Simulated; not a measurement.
# The hydrogen on a lattice site H_F in LiTaF6 (R-3) at charge 0

Aim: the structure, spin and electronic states of H_F in LiTaF6 (R-3) with charge 0. The model is a cell of 64 host atoms with 1 F taken out and 1 H put in.

Program: an electronic-structure code. Level of theory: plane-wave PAW DFT, PBEsol; relaxation and single points of a defect supercell. Results are calculated unless marked as measured.

### 1. Set-up

The cell holds 64 atoms: 8 Li, 8 Ta, 47 F and 1 H. Its edges and angles: a = 11.134 Å, b = 11.134 Å, c = 11.134 Å, α = 60.0°, β = 60.0°, γ = 60.0°. It derives from LiTaF6 (space group R-3). Nearest the centre at fractional (0.379, 0.618, 0.624): H31 at 0.00 Å, Ta58 at 1.91 Å, Li25 at 2.03 Å, F56 at 2.70 Å, F46 at 2.70 Å, F13 at 2.70 Å, F19 at 2.70 Å, F30 at 2.87 Å.

Coordinates:

```xyz
64
Lattice="5.5634 3.2120 9.0934 -5.5634 3.2120 9.0934 0.0000 -6.4240 9.0934" Properties=species:S:1:pos:R:3 pbc="T T T"
Li    0.0000    0.0000    6.8200
Ta    0.0000    0.0000    0.0000
F     1.4170   -0.8578    7.9924
F    -1.4514   -0.7983    7.9924
F     0.0343    1.6561    7.9924
F    -1.4170    0.8578    5.6477
F     1.4514    0.7983    5.6477
F    -0.0343   -1.6561    5.6477
Li    0.0000   -3.2120   11.3667
Ta    0.0000   -3.2120    4.5467
F     1.4170   -4.0698   12.5391
F    -1.4514   -4.0103   12.5391
F     0.0343   -1.5559   12.5391
F    -1.4170   -2.3542   10.1944
F     1.4514   -2.4137   10.1944
F    -0.0343   -4.8681   10.1944
Li   -2.7817    1.6060   11.3667
Ta   -2.7817    1.6060    4.5467
F    -1.3646    0.7482   12.5391
F    -4.2331    0.8077   12.5391
F    -2.7474    3.2621   12.5391
F    -4.1987    2.4638   10.1944
F    -1.3303    2.4043   10.1944
F    -2.8160   -0.0501   10.1944
Li   -2.7817   -1.6060   15.9134
Ta   -2.7817   -1.6060    9.0934
F    -1.3646   -2.4638   17.0858
F    -4.2331   -2.4043   17.0858
F    -2.7474    0.0501   17.0858
F    -4.1987   -0.7482   14.7411
H    -1.3303   -0.8077   14.7411
F    -2.8160   -3.2621   14.7411
Li    2.7817    1.6060   11.3667
Ta    2.7817    1.6060    4.5467
F     4.1987    0.7482   12.5391
F     1.3303    0.8077   12.5391
F     2.8160    3.2621   12.5391
F     1.3646    2.4638   10.1944
F     4.2331    2.4043   10.1944
F     2.7474   -0.0501   10.1944
Li    2.7817   -1.6060   15.9134
Ta    2.7817   -1.6060    9.0934
F     4.1987   -2.4638   17.0858
F     1.3303   -2.4043   17.0858
F     2.8160    0.0501   17.0858
F     1.3646   -0.7482   14.7411
F     4.2331   -0.8077   14.7411
F     2.7474   -3.2621   14.7411
Li    0.0000    3.2120   15.9134
Ta    0.0000    3.2120    9.0934
F     1.4170    2.3542   17.0858
F    -1.4514    2.4137   17.0858
F     0.0343    4.8681   17.0858
F    -1.4170    4.0698   14.7411
F     1.4514    4.0103   14.7411
F    -0.0343    1.5559   14.7411
Li    0.0000    0.0000   20.4601
Ta    0.0000    0.0000   13.6401
F     1.4170   -0.8578   21.6325
F    -1.4514   -0.7983   21.6325
F     0.0343    1.6561   21.6325
F    -1.4170    0.8578   19.2878
F     1.4514    0.7983   19.2878
F    -0.0343   -1.6561   19.2878
```

The host's dielectric constants go in as inputs: 2.05 for the electrons alone, 6.02 with the ions, from a response run on this crystal (DFPT, PBEsol) at that run's own cell.

The cell's shortest repeat is 11.1 Å.

### 2. Geometry, PBEsol

Each atom starts 0.05 Å or so off its site in a random direction. Forces are taken at one point at (¼, ¼, ¼).

The input, q0.relax/input.yaml:

```yaml
crystal:
  lattice:
    - [2.78168827, 1.60600849, 4.54669974]
    - [-2.78168827, 1.60600849, 4.54669974]
    - [0.0, -3.21201693, 4.54669976]
  atoms:
    - { symbol: Li, position: [0.5, 0.5, 0.5] }
    - { symbol: Ta, position: [0.0, 0.0, 0.0] }
    - { symbol: F, position: [0.75164152, 0.24222291, 0.76398235] }
    - { symbol: F, position: [0.24222291, 0.76398235, 0.75164152] }
    - { symbol: F, position: [0.76398235, 0.75164152, 0.24222291] }
    - { symbol: F, position: [0.24835848, 0.75777709, 0.23601765] }
    - { symbol: F, position: [0.75777709, 0.23601765, 0.24835848] }
    - { symbol: F, position: [0.23601765, 0.24835848, 0.75777709] }
  supercell: [2, 2, 2]
  defects: [{ substitution: { at: 30, symbol: H } }]
basis:
  ecutwfc: 420
  xc_grid: 2
hamiltonian:
  xc: pbesol
kpoints:
  mp_grid: { grid: [1, 1, 1], shift: [0.25, 0.25, 0.25] }
scf:
  occupations: { method: fixed }
  max_iter: 100
output:
  forces: true
  charged_corrections: { epsilon: 2.05, static_epsilon: 6.02 }
relax:
  f_tol: 0.02
  max_steps: 80
  random_displacement: { amplitude: 0.05, seed: 253 }
checkpoint:
  write: "../q0.relax.run"
  compress: false
  write_wavefunctions: true
  write_every: 100000
```

Run with:

```sh
dft run input.yaml --threads 4 --pin off --max-ram 7536MiB --backend cpu --events-out ev --progress --plain --runs-dir out
```

Numbers of over 12 decimals in the logs are rounded to 6 here.

The log of the run:

```text
[... repeated set-up lines and file paths are left out, and long positions are rounded to six places ...]
Engine: dft, aarch64-unknown-linux-gnu
Pseudopotentials: kind: paw
Pseudopotential: Li, paw, valence charge 3, recommended cutoff 420 eV (normal), Li.paw
Pseudopotential: Ta, paw, valence charge 13, recommended cutoff 420 eV (normal), Ta.paw
Pseudopotential: F, paw, valence charge 7, recommended cutoff 420 eV (normal), F.paw
Pseudopotential: H, paw, valence charge 1, recommended cutoff 420 eV (normal), H.paw
Functional definition: PBEsol
  exchange = pbesol_x
  correlation = pbesol_c
Crystal: 64 atoms, lattice volume = 974.976 Å³
Basis set: ecut = 420 eV, 19063 PW (Γ), exchange–correlation on 150×150×150 points (8 copies of the dense FFT grid, shifted against one another)
Bands: 293, of which v1, the nominal top of the filled ones, is band 229 counted from 1 (228 counted from 0)
Symmetry: 1 space group operations
k-points: 1
Non-local potential: Li, projectors of the file, l = 0: 3, l = 1: 2, l = 2: 1
Non-local potential: Ta, projectors of the file, l = 0: 3, l = 1: 2, l = 2: 2, l = 3: 1
Non-local potential: F, projectors of the file, l = 0: 2, l = 1: 2, l = 2: 1
Non-local potential: H, projectors of the file, l = 0: 2, l = 1: 1
PAW form: soft (Blöchl's): semilocal exchange-correlation on the pseudo side does not see the compensation charge
PAW frozen core: Ta, regenerated for the run's functional, and the local potential with it (the file was generated under x = pbe(κ = 0.804, μ = 0.219515), c = pbe(β = 0.066725))
PAW frozen core: F, regenerated for the run's functional, and the local potential with it (the file was generated under x = pbe(κ = 0.804, μ = 0.219515), c = pbe(β = 0.066725))
PAW one-centre angular grid: Li, 110 points (default); XC on 64 Gauss nodes
PAW one-centre angular grid: Ta, 590 points (default); XC on 64 Gauss nodes
PAW one-centre angular grid: F, 110 points (default); XC on 64 Gauss nodes
PAW one-centre angular grid: H, 110 points (default); XC on 64 Gauss nodes
Initial density: superposition of atomic densities (neutral atoms: chi_scale 0, normalization atom), corrected by the library's trained network
Initial wavefunctions: pseudopotential atomic-orbital guess
Functional: x = pbesol(κ = 0.804, μ = 0.123457), c = pbesol(β = 0.046)
SCF iter   1: F=—  HF=-117783.275765 eV  |F-HF|=—  |Δ(HF+E_count)|=         —  Δρ=1.27e-2  dr2=1.10e0  ethr=1.77e-3  ⟨swp⟩=4.0  Hψ=855  notcnv=0  defer=56
preconditioner: auto → Resta (q_TF=auto, 2.405 Å⁻¹)  ε∞=3.2  [insulator: Δε(μ)=3.921 eV  Ē_g=15.509 eV  n_scr=258 (ndim 8)  ℏωp=23.1 eV  f_vac=0.282  ε∞_Penn≈3.2]
SCF iter   2: F=—  HF=-117783.015997 eV  |F-HF|=—  |Δ(HF+E_count)|=   2.60e-1  Δρ=3.31e-3  dr2=7.44e-2  ethr=2.40e-4  ⟨swp⟩=2.0  Hψ=454  notcnv=0  defer=58
SCF iter   3: F=—  HF=-117782.996882 eV  |F-HF|=—  |Δ(HF+E_count)|=   1.91e-2  Δρ=8.78e-4  dr2=6.55e-3  ethr=1.62e-5  ⟨swp⟩=3.0  Hψ=431  notcnv=0  defer=62
SCF iter   4: F=—  HF=-117782.995612 eV  |F-HF|=—  |Δ(HF+E_count)|=   1.27e-3  Δρ=3.04e-4  dr2=8.74e-4  ethr=1.43e-6  ⟨swp⟩=2.0  Hψ=468  notcnv=0  defer=62
SCF iter   5: F=—  HF=-117782.995456 eV  |F-HF|=—  |Δ(HF+E_count)|=   1.56e-4  Δρ=1.28e-4  dr2=2.11e-4  ethr=1.91e-7  ⟨swp⟩=2.0  Hψ=428  notcnv=0  defer=62
SCF iter   6: F=—  HF=-117782.995431 eV  |F-HF|=—  |Δ(HF+E_count)|=   2.49e-5  Δρ=3.95e-5  dr2=2.31e-5  ethr=4.61e-8  ⟨swp⟩=2.0  Hψ=400  notcnv=0  defer=62
SCF iter   7: F=-117782.995428 eV  HF=-117782.995430 eV  |F-HF|=1.92e-6  |Δ(HF+E_count)|=   8.38e-7  Δρ=2.21e-5  dr2=5.48e-6  ethr=2.18e-9  ⟨swp⟩=4.0  Hψ=848  notcnv=0
SCF 1 converged in 7 iterations: F = -117782.995428 eV  dr2 = 5.48e-6
  greatest PAW one-centre occupation: 1.000 electrons in one spin orbital (limit 2), on the Ta atom at site 33 (counted from 0), in its partial waves of l = 0
relax step   1: F+E_penalty+E_count = -117782.99542843 eV  Δ(F+E_penalty+E_count) = +0.000e0 eV  max|allowed force component| = 2.999e0 eV/Å  Δτ_max = 0.0000 Å  (7 SCF iters, dr2 threshold 1.00e-5 eV, accepted)
[... the SCF cycles and remarks between the steps are left out from here to the last step ...]
relax step   2: F+E_penalty+E_count = -117783.95688431 eV  Δ(F+E_penalty+E_count) = -9.615e-1 eV  max|allowed force component| = 1.295e0 eV/Å  Δτ_max = 0.1948 Å  (6 SCF iters, dr2 threshold 1.00e-4 eV, accepted)
relax step   3: F+E_penalty+E_count = -117784.10628215 eV  Δ(F+E_penalty+E_count) = -1.494e-1 eV  max|allowed force component| = 1.013e-1 eV/Å  Δτ_max = 0.2000 Å  (6 SCF iters, dr2 threshold 1.00e-4 eV, accepted)
relax step   4: F+E_penalty+E_count = -117784.11976822 eV  Δ(F+E_penalty+E_count) = -1.349e-2 eV  max|allowed force component| = 4.967e-2 eV/Å  Δτ_max = 0.1289 Å  (7 SCF iters, dr2 threshold 6.42e-7 eV, accepted)
SCF iter   1: F=—  HF=-117784.121455 eV  |F-HF|=—  |Δ(HF+E_count)|=         —  Δρ=1.07e-3  dr2=7.04e-3  ethr=1.95e-5  ⟨swp⟩=5.0  Hψ=601  notcnv=0  defer=62
SCF iter   2: F=—  HF=-117784.120242 eV  |F-HF|=—  |Δ(HF+E_count)|=   1.21e-3  Δρ=5.41e-4  dr2=1.78e-3  ethr=1.54e-6  ⟨swp⟩=2.0  Hψ=500  notcnv=0  defer=47
SCF iter   3: F=—  HF=-117784.119984 eV  |F-HF|=—  |Δ(HF+E_count)|=   2.58e-4  Δρ=2.36e-4  dr2=3.68e-4  ethr=3.89e-7  ⟨swp⟩=3.0  Hψ=444  notcnv=0  defer=44
SCF iter   4: F=—  HF=-117784.119911 eV  |F-HF|=—  |Δ(HF+E_count)|=   7.36e-5  Δρ=3.60e-5  dr2=1.48e-5  ethr=8.04e-8  ⟨swp⟩=2.0  Hψ=437  notcnv=0  defer=44
SCF iter   5: F=—  HF=-117784.121125 eV  |F-HF|=—  |Δ(HF+E_count)|=   1.21e-3  Δρ=1.19e-5  dr2=1.61e-6  ethr=3.24e-9  ⟨swp⟩=2.0  Hψ=471  notcnv=0  defer=44
SCF iter   6: F=—  HF=-117784.121126 eV  |F-HF|=—  |Δ(HF+E_count)|=   1.21e-6  Δρ=1.21e-5  dr2=1.00e-6  ethr=3.51e-10  ⟨swp⟩=2.0  Hψ=470  notcnv=0  defer=44
SCF iter   7: F=-117784.121126 eV  HF=-117784.121126 eV  |F-HF|=2.99e-8  |Δ(HF+E_count)|=   7.56e-8  Δρ=1.97e-6  dr2=4.48e-8  ethr=2.18e-11  ⟨swp⟩=3.0  Hψ=982  notcnv=0
SCF 5 converged in 7 iterations: F = -117784.121126 eV  dr2 = 4.48e-8
relax step   5: F+E_penalty+E_count = -117784.12112590 eV  Δ(F+E_penalty+E_count) = -1.358e-3 eV  max|allowed force component| = 1.255e-2 eV/Å  Δτ_max = 0.0314 Å  (7 SCF iters, accepted)
NSCF: frozen V_eff on 1 k-points
the band table was solved once a step of the walk had ended and its energy, with any forces and stress, was formed, with the checks that follow a solve (1172 applications of the Hamiltonian). They found nothing against the state; [...]
SCF converged after 7 iterations
Free energy (F): -117784.121126 eV
Harris-Foulkes:  -117784.121126 eV  (|F-HF|=2.99e-8)
Internal energy: -117784.121126 eV  (E = F + TS)
E sigma→0 (E₀):  -117784.121126 eV
Fermi energy:    1.243975 eV
--- Per-component energies (eV) ---
  E_band       = -6037.688818
  E_kinetic    = 12736.994113
  E_local      = -47235.054512  (includes V_loc(G=0)·N_el)
  E_nonlocal   = 3337.837666
  E_hartree    = 17851.802644
  E_xc         = -5492.680331
  E_vxc        = -6473.088721  (∫ρ·V_xc dr)
  E_paw        = -75439.627080  (= ΣΔE_a)
  E_vpaw       = -4108.080050  (= ΣTr[D̂ρ^β])
  E_aug_tail   = 0.096162  (compensation charges beyond the density's cutoff)
  E_ewald      = -23547.193763
  E_core_change = 3.703976  (= ΣΔE_core)
  E_smearing   = -0.000000  (= −TS)
  E_closure    = 0.000000  (closes the sum)
  Σ components = -117784.121126   (vs F -117784.121126, Δ=0.00e0)
--- Forces (eV/Å), atoms counted from 1 ---
  atom   1  Li     0.00011768    -0.00133117     0.00207156
  atom   2  Ta    -0.01080590    -0.00967174     0.00605754
  [... 10 atoms left out ...]
  atom  13  F      0.00503851     0.00280321    -0.00270538
  [... 5 atoms left out ...]
  atom  19  F      0.00257021    -0.00005582     0.00515390
  [... 5 atoms left out ...]
  atom  25  Li    -0.00784878    -0.00628006     0.00614941
  [... 1 atom left out ...]
  atom  27  F     -0.00132830     0.00291693    -0.00257088
  [... 2 atoms left out ...]
  atom  30  F      0.00296711    -0.00239190     0.00130090
  atom  31  H      0.00875468     0.01012108    -0.00706028
  atom  32  F     -0.00010759     0.00477366     0.00343927
  [... 13 atoms left out ...]
  atom  46  F      0.00123822     0.00067262    -0.00115924
  [... 9 atoms left out ...]
  atom  56  F     -0.00389538     0.00109430     0.00277525
  [... 1 atom left out ...]
  atom  58  Ta    -0.00662992    -0.00553537    -0.00263132
  [... 6 atoms left out ...]
  max |Σ_I F_I| component: 6.24e-5 eV/Å
--- Band table (eV) ---
  k-point 0: bands = ["-67.1665", "-67.1573", "-67.1571", "-67.1505", [... 285 left out ...] "12.4338", "12.4583", "12.5125", "12.6902"]
--- Relaxed structure (5 steps of the walk, 5 accepted, 0 SCFs on fresh bases) ---
  F+E_penalty+E_count = -117784.12112590 eV   max|allowed force component| = 1.255e-2 eV/Å
  atoms:
    - { symbol: Li, position: [0.249724, 0.249813, 0.249183] }
    - { symbol: Ta, position: [-0.000627, -1.082634650361998e-5, -0.000505] }
    [... 10 atoms left out ...]
    - { symbol: F, position: [0.377226, 0.381250, 0.623346] }
    [... 5 atoms left out ...]
    - { symbol: F, position: [0.372699, 0.624321, 0.385216] }
    [... 5 atoms left out ...]
    - { symbol: Li, position: [0.249071, 0.750944, 0.749931] }
    [... 1 atom left out ...]
    - { symbol: F, position: [0.377371, 0.621230, 0.878768] }
    [... 2 atoms left out ...]
    - { symbol: F, position: [0.124302, 0.876532, 0.617723] }
    - { symbol: H, position: [0.383553, 0.612882, 0.617844] }
    - { symbol: F, position: [0.120697, 0.621956, 0.877453] }
    [... 13 atoms left out ...]
    - { symbol: F, position: [0.617493, 0.383513, 0.622278] }
    [... 9 atoms left out ...]
    - { symbol: F, position: [0.612949, 0.627310, 0.383756] }
    [... 1 atom left out ...]
    - { symbol: Ta, position: [0.499670, 0.499788, 0.499062] }
    [... 6 atoms left out ...]
```

Run time: 68 s. Hardware: 4 threads of Arm Neoverse V1, shared host; peak memory 1.9 GiB.

Relaxation path:

| step | energy less that of the first step (eV) | largest force component (eV/Å) |
| --- | --- | --- |
| 1 | 0.0000 | 2.9990 |
| 2 | -0.9615 | 1.2951 |
| 3 | -1.1109 | 0.1013 |
| 4 | -1.1243 | 0.0497 |
| 5 | -1.1257 | 0.0126 |

The atoms that moved most (Å, from the sites as typed, ahead of the random displacement, the mean shift of all atoms taken out):

| atom | dx | dy | dz | length |
| --- | --- | --- | --- | --- |
| H31 | 0.057 | 0.037 | -0.053 | 0.086 |
| F46 | -0.060 | -0.036 | 0.029 | 0.076 |
| F56 | -0.043 | -0.039 | 0.036 | 0.068 |
| F13 | -0.054 | -0.014 | 0.036 | 0.066 |
| F19 | -0.032 | -0.022 | 0.039 | 0.056 |
| F36 | 0.042 | 0.021 | -0.012 | 0.048 |
| F32 | 0.030 | 0.009 | 0.000 | 0.031 |
| F27 | 0.011 | 0.024 | -0.005 | 0.027 |

The largest force component ends at 0.0126 eV/Å, within the tolerance of 0.02 eV/Å. The energy fell by 1.13 eV, counted from the randomly displaced start.

Neighbours of H31 at the end:

| atom | distance (Å) |
| --- | --- |
| Ta58 | 1.825 |
| Li25 | 2.126 |
| F46 | 2.579 |
| F56 | 2.582 |
| F13 | 2.584 |
| F19 | 2.590 |
| F32 | 2.908 |
| F30 | 2.909 |
| F27 | 2.918 |
| F29 | 2.919 |

(Part 1 of 2 ends here.)

[Logs are printed without paths, hosts, clocks, repeated set-up lines and the standing remarks that a program may print on its own settings, such as how far it seeks lower states.]

[Hosts, paths, dates, database ids (printed as entryN), source tags and the programs' standing remarks are cut or masked in the printed files.]

[A defect's name tells the site on which it was built; relaxed atoms can leave that site.]

[For some hosts the program warned that the k-mesh of the response run may be too coarse for force constants and the static dielectric constant; such warnings are not shown here.]
